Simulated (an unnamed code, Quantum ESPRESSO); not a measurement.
## AgBr (Fm-3m): phonons by linear response

Wanted: phonon bands, density of states and zone-centre response of AgBr (Fm-3m).

Method: DFT LDA, scalar-relativistic, plane waves, JTH PAW pseudopotentials, in Quantum ESPRESSO 7.5.

The database entry behind the starting cell differs from later determinations by our own check (about 0.6 % short of the room-temperature cell), so it need not match the best structure at ambient conditions.

## 1. Set-up

The structure is cubic, space group Fm-3m (No. 225). Conventional cell: a = 5.740 Å, b = 5.740 Å, c = 5.740 Å, α = 90.00°, β = 90.00°, γ = 90.00°. Nearest to Ag lie 6 Br at 2.87 Å. Br has 6 Ag at 2.87 Å nearest. Farther neighbours and most contacts between anions are not listed.

## 2. A probe with smearing

A cheap run with smearing and empty bands tells whether the crystal has a gap, which decides between fixed occupations and smearing later on.

Contents of probe.in:

```
&CONTROL
  calculation = 'scf'
  prefix      = 'x'
  outdir      = './tmp'
  pseudo_dir  = './pseudo'
  tprnfor     = .true.
  tstress     = .true.
  verbosity   = 'high'
/
&SYSTEM
  ibrav       = 2
  celldm(1)   = 10.84759487
  nat         = 2
  ntyp        = 2
  ecutwfc     = 40.0
  ecutrho     = 200.0
  occupations = 'smearing'
  smearing    = 'gaussian'
  degauss     = 0.01
/
&ELECTRONS
  conv_thr         = 1.0d-07
  mixing_beta      = 0.7
  electron_maxstep = 100
/
ATOMIC_SPECIES
 Ag    107.8682  Ag.upf
 Br     79.9040  Br.upf
ATOMIC_POSITIONS crystal
 Ag     0.000000000   0.000000000   0.000000000
 Br     0.500000000   0.500000000   0.500000000
K_POINTS automatic
 6 6 6 0 0 0
```

Run with:

```console
$ OMP_NUM_THREADS=1 mpirun -n 4 pw.x -nk 4 -in probe.in > probe.out
```

The log of the run:

```text
[banners, grids, parts of the stress and lines that vanish by symmetry left out]
Program PWSCF v.7.5
     file Ag.upf: wavefunction(s)  0S 5P 0P 4D 0D renormalized
     file Br.upf: wavefunction(s)  4S 0S 4P 0P renormalized
[...]
kinetic-energy cutoff     =      40.0000  Ry
     charge density cutoff     =     200.0000  Ry
     scf convergence threshold =      1.0E-07
[...]
Exchange-correlation= SLA PW NOGX NOGC
                           (   1   4   0   0   0   0   0)
[...]
48 Sym. Ops., with inversion, found
[...]
(     0          1          0      )
                  (     0          0          1      )
[...]
(  0.0000000  1.0000000  0.0000000 )
                  (  0.0000000  0.0000000  1.0000000 )
[...]
(     1          0         -1      )
[...]
(  0.0000000 -1.0000000  0.0000000 )
[...]
(     0          1         -1      )
                  (     0          1          0      )
[...]
( -1.0000000  0.0000000  0.0000000 )
                  (  0.0000000  1.0000000  0.0000000 )
[...]
number of k points=    16  Gaussian smearing, width (Ry)=  0.0100
[...]
End of self-consistent calculation
[...]
the Fermi energy is     6.6707 ev
!    total energy              =    -543.24215329 Ry
[...]
convergence has been achieved in   7 iterations
[...]
atom    1 type  1   force =     0.00000000    0.00000000   -0.00000000
     atom    2 type  2   force =     0.00000000    0.00000000    0.00000000
[...]
Total force =     0.000000     Total SCF correction =     0.000000
[...]
total   stress  (Ry/bohr**3)                   (kbar)     P=      -41.62
[...]
XML data file, charge density, pseudopotentials, collected wavefunctions

   JOB DONE.
```

The job ended after 2 s (4 MPI ranks of Arm Neoverse V2, shared host; 7.7 s of CPU time).

Read from the output:

- volume per atom: 23.64 Å³
- pressure: -4.162 GPa
- gap on the k-mesh: 0.3711 eV

A gap of 0.37 eV opens on this mesh, so the crystal is taken as an insulator; the start stands at -4.2 GPa.

## 3. Relaxation

Frequencies change by per cents with a per cent of volume, so the structure is first brought to rest at this level of theory.

Contents of relax.in:

```
&CONTROL
  calculation   = 'vc-relax'
  prefix        = 'x'
  outdir        = './tmp'
  pseudo_dir    = './pseudo'
  tprnfor       = .true.
  tstress       = .true.
  forc_conv_thr = 2.0d-05
  etot_conv_thr = 1.0d-07
  nstep         = 40
/
&SYSTEM
  ibrav       = 2
  celldm(1)   = 10.84759487
  nat         = 2
  ntyp        = 2
  ecutwfc     = 40.0
  ecutrho     = 200.0
  occupations = 'fixed'
  nbnd        = 11
/
&ELECTRONS
  conv_thr         = 1.0d-11
  mixing_beta      = 0.7
  electron_maxstep = 100
/
&IONS
/
&CELL
  press_conv_thr = 0.2
/
ATOMIC_SPECIES
 Ag    107.8682  Ag.upf
 Br     79.9040  Br.upf
ATOMIC_POSITIONS crystal
 Ag     0.000000000   0.000000000   0.000000000
 Br     0.500000000   0.500000000   0.500000000
K_POINTS automatic
 10 10 10 0 0 0
```

Run with:

```console
$ OMP_NUM_THREADS=1 mpirun -n 4 pw.x -nk 4 -in relax.in > relax.out
```

The log of the run:

```text
[banners, grids, parts of the stress and lines that vanish by symmetry left out]
[banner, memory and clock lines left out]
Program PWSCF v.7.5

[...]
kinetic-energy cutoff     =      40.0000  Ry
     charge density cutoff     =     200.0000  Ry
     scf convergence threshold =      1.0E-11
[...]
energy convergence thresh.=      1.0E-07
     force convergence thresh. =      2.0E-05
     press convergence thresh. =      2.0E-01
     Exchange-correlation= SLA PW NOGX NOGC
                           (   1   4   0   0   0   0   0)
[...]
48 Sym. Ops., with inversion, found
[...]
number of k points=    47
[...]
End of self-consistent calculation
[...]
highest occupied, lowest unoccupied level (ev):     6.4365    6.8083
!    total energy              =    -543.24228532 Ry
[...]
convergence has been achieved in  11 iterations
[...]
atom    1 type  1   force =     0.00000000    0.00000000   -0.00000000
     atom    2 type  2   force =     0.00000000    0.00000000   -0.00000000
     Total force =     0.000000     Total SCF correction =     0.000000
[...]
total   stress  (Ry/bohr**3)                   (kbar)     P=      -42.06
[...]
number of bfgs steps    =   0
[...]
CELL_PARAMETERS (alat= 10.84759487)
[...]
ATOMIC_POSITIONS (crystal)
Ag              -0.0000000000       -0.0000000000        0.0000000000
Br               0.5000000000        0.5000000000        0.5000000000
[...]
New effective cutoffs (rho, wfc):  202.85   40.57
[...]
End of self-consistent calculation
[...]
highest occupied, lowest unoccupied level (ev):     6.7736    7.1428
!    total energy              =    -543.24402314 Ry
[...]
convergence has been achieved in  12 iterations
[...]
atom    1 type  1   force =     0.00000000    0.00000000    0.00000000
     atom    2 type  2   force =     0.00000000    0.00000000   -0.00000000
     Total force =     0.000000     Total SCF correction =     0.000000
[...]
total   stress  (Ry/bohr**3)                   (kbar)     P=      -32.96
[...]
number of bfgs steps    =   1
[...]
CELL_PARAMETERS (alat= 10.84759487)
[...]
ATOMIC_POSITIONS (crystal)
Ag              -0.0000000000        0.0000000000       -0.0000000000
Br               0.5000000000        0.5000000000        0.5000000000
[...]
New effective cutoffs (rho, wfc):  207.30   41.46
[...]
End of self-consistent calculation
[...]
highest occupied, lowest unoccupied level (ev):     7.2992    7.6690
!    total energy              =    -543.24573718 Ry
[...]
convergence has been achieved in  15 iterations
[...]
atom    1 type  1   force =     0.00000000    0.00000000    0.00000000
     atom    2 type  2   force =     0.00000000   -0.00000000   -0.00000000
     Total force =     0.000000     Total SCF correction =     0.000000
[...]
total   stress  (Ry/bohr**3)                   (kbar)     P=      -16.83
[...]
number of bfgs steps    =   2
[...]
CELL_PARAMETERS (alat= 10.84759487)
[...]
ATOMIC_POSITIONS (crystal)
[...]
New effective cutoffs (rho, wfc):  211.90   42.38
[...]
End of self-consistent calculation
[...]
highest occupied, lowest unoccupied level (ev):     7.8494    8.2256
!    total energy              =    -543.24622990 Ry
[...]
convergence has been achieved in  15 iterations
[...]
atom    1 type  1   force =    -0.00000000    0.00000000    0.00000000
     atom    2 type  2   force =     0.00000000   -0.00000000   -0.00000000
     Total force =     0.000000     Total SCF correction =     0.000000
[...]
total   stress  (Ry/bohr**3)                   (kbar)     P=        2.71
[...]
number of bfgs steps    =   3
[...]
CELL_PARAMETERS (alat= 10.84759487)
[...]
ATOMIC_POSITIONS (crystal)
[...]
New effective cutoffs (rho, wfc):  211.27   42.25
[...]
End of self-consistent calculation
[...]
highest occupied, lowest unoccupied level (ev):     7.7731    8.1480
!    total energy              =    -543.24624120 Ry
[...]
convergence has been achieved in  12 iterations
[...]
atom    1 type  1   force =    -0.00000000   -0.00000000   -0.00000000
     atom    2 type  2   force =     0.00000000    0.00000000    0.00000000
     Total force =     0.000000     Total SCF correction =     0.000000
[...]
total   stress  (Ry/bohr**3)                   (kbar)     P=       -0.17
[...]
number of bfgs steps    =   4
[...]
CELL_PARAMETERS (alat= 10.84759487)
[...]
ATOMIC_POSITIONS (crystal)
[...]
New effective cutoffs (rho, wfc):  211.30   42.26
[...]
End of self-consistent calculation
[...]
highest occupied, lowest unoccupied level (ev):     7.7776    8.1526
!    total energy              =    -543.24624124 Ry
[...]
convergence has been achieved in  12 iterations
[...]
atom    1 type  1   force =    -0.00000000    0.00000000    0.00000000
     atom    2 type  2   force =     0.00000000   -0.00000000   -0.00000000
     Total force =     0.000000     Total SCF correction =     0.000000
[...]
total   stress  (Ry/bohr**3)                   (kbar)     P=        0.00
[...]
bfgs converged in   6 scf cycles and   5 bfgs steps
[...]
End of BFGS Geometry Optimization
     Final enthalpy           =    -543.2462412449 Ry
     File ./tmp/x.bfgs deleted, as requested
[...]
CELL_PARAMETERS (alat= 10.84759487)
[...]
ATOMIC_POSITIONS (crystal)
Ag              -0.0000000000        0.0000000000        0.0000000000
Br               0.5000000000        0.5000000000        0.5000000000
[...]
Final scf calculation at the relaxed structure.
[...]
kinetic-energy cutoff     =      40.0000  Ry
     charge density cutoff     =     200.0000  Ry
     scf convergence threshold =      1.0E-13
[...]
press convergence thresh. =      2.0E-01
     Exchange-correlation= SLA PW NOGX NOGC
                           (   1   4   0   0   0   0   0)
[...]
48 Sym. Ops., with inversion, found
[...]
number of k points=    47
[...]
c_bands:  1 eigenvalues not converged
[...]
End of self-consistent calculation
[...]
highest occupied, lowest unoccupied level (ev):     7.7777    8.1527
!    total energy              =    -543.24618535 Ry
[...]
convergence has been achieved in  13 iterations
[...]
atom    1 type  1   force =    -0.00000000    0.00000000   -0.00000000
     atom    2 type  2   force =    -0.00000000   -0.00000000    0.00000000
     Total force =     0.000000     Total SCF correction =     0.000000
[...]
total   stress  (Ry/bohr**3)                   (kbar)     P=        0.33
[...]
XML data file, charge density, pseudopotentials, collected wavefunctions
```

Run time: 21 s. Hardware: 4 MPI ranks.

The steps of the relaxation:

```
step  energy less that of the first step (eV)  largest force (eV/Å)  pressure (GPa)  volume (Å³)
   1                                   0.0000                0.0000           -4.21        47.29
   2                                  -0.0236                0.0000           -3.30        46.28
   3                                  -0.0470                0.0000           -1.68        44.80
   4                                  -0.0537                0.0000            0.27        43.35
   5                                  -0.0538                0.0000           -0.02        43.54
   6                                  -0.0538                0.0000            0.00        43.53
   7                                  -0.0531                0.0000            0.03        43.53
```

```
conventional cell, symmetrised  before  after  change
                         a (Å)   5.740  5.584  -2.7 %
                         b (Å)   5.740  5.584  -2.7 %
                         c (Å)   5.740  5.584  -2.7 %
              volume (Å³/atom)   23.64  21.77  -7.9 %
```

The relaxed structure:

```
Ag Br
1.0
    -2.79204    0.00000    2.79204
     0.00000    2.79204    2.79204
    -2.79204    2.79204    0.00000
Ag Br
1 1
Cartesian
  0.0000 0.0000 0.0000
  -2.7920 2.7920 2.7920
```

The last row of the table of steps is pw.x's closing run on a basis chosen anew for the final cell, so its energy can jump.

Read from the output:

* volume per atom: 21.77 Å³
* pressure: 0.033 GPa
* gap on the k-mesh: 0.3750 eV

The volume changes by -7.9 % from the cell with which this run began.

## 4. Self-consistent run for the response

Perturbation theory inherits every error of the wavefunctions, so the threshold is set near the limit of the arithmetic. With a gap, occupations are fixed, which also allows the response to an electric field.

Contents of scf.in:

```
&CONTROL
  calculation = 'scf'
  prefix      = 'x'
  outdir      = './tmp'
  pseudo_dir  = './pseudo'
  tprnfor     = .true.
  tstress     = .true.
/
&SYSTEM
  ibrav       = 2
  celldm(1)   = 10.55238094
  nat         = 2
  ntyp        = 2
  ecutwfc     = 40.0
  ecutrho     = 200.0
  occupations = 'fixed'
  nbnd        = 11
/
&ELECTRONS
  conv_thr         = 1.0d-12
  mixing_beta      = 0.7
  electron_maxstep = 100
/
ATOMIC_SPECIES
 Ag    107.8682  Ag.upf
 Br     79.9040  Br.upf
ATOMIC_POSITIONS crystal
 Ag     0.000000000   0.000000000   0.000000000
 Br     0.500000000   0.500000000   0.500000000
K_POINTS automatic
 12 12 12 0 0 0
```

Run with:

```console
$ OMP_NUM_THREADS=1 mpirun -n 4 pw.x -nk 4 -in scf.in > scf.out
```

The log of the run:

```text
[banners, grids, parts of the stress and lines that vanish by symmetry left out]
[banner, memory and clock lines left out]
Program PWSCF v.7.5

[...]
kinetic-energy cutoff     =      40.0000  Ry
     charge density cutoff     =     200.0000  Ry
     scf convergence threshold =      1.0E-12
[...]
Exchange-correlation= SLA PW NOGX NOGC
                           (   1   4   0   0   0   0   0)
[...]
48 Sym. Ops., with inversion, found
[...]
number of k points=    72
[...]
End of self-consistent calculation
[...]
highest occupied, lowest unoccupied level (ev):     7.7776    8.1527
!    total energy              =    -543.24618731 Ry
[...]
convergence has been achieved in  10 iterations
[...]
atom    1 type  1   force =    -0.00000000   -0.00000000    0.00000000
     atom    2 type  2   force =     0.00000000    0.00000000   -0.00000000
     Total force =     0.000000     Total SCF correction =     0.000000
[...]
total   stress  (Ry/bohr**3)                   (kbar)     P=        0.32
[...]
XML data file, charge density, pseudopotentials, collected wavefunctions
```

Run time: 4.4 s. Hardware: 4 MPI ranks; 17 s of CPU time.

Numbers from this step:

```
pressure          : 0.032 GPa
gap on the k-mesh : 0.3751 eV
```

The cell stands at 0.032 GPa, close enough for phonons.

(Part 1 of 4 ends here.)

[Host names and launcher messages were left out of these logs when they were recorded.]

[Logs are printed without paths, hosts, clocks, repeated set-up lines and the standing remarks that a program may print on its own settings, such as how far it seeks lower states.]

[Hosts, paths, dates, database ids (printed as entryN), source tags and the programs' standing remarks are cut or masked in the printed files.]
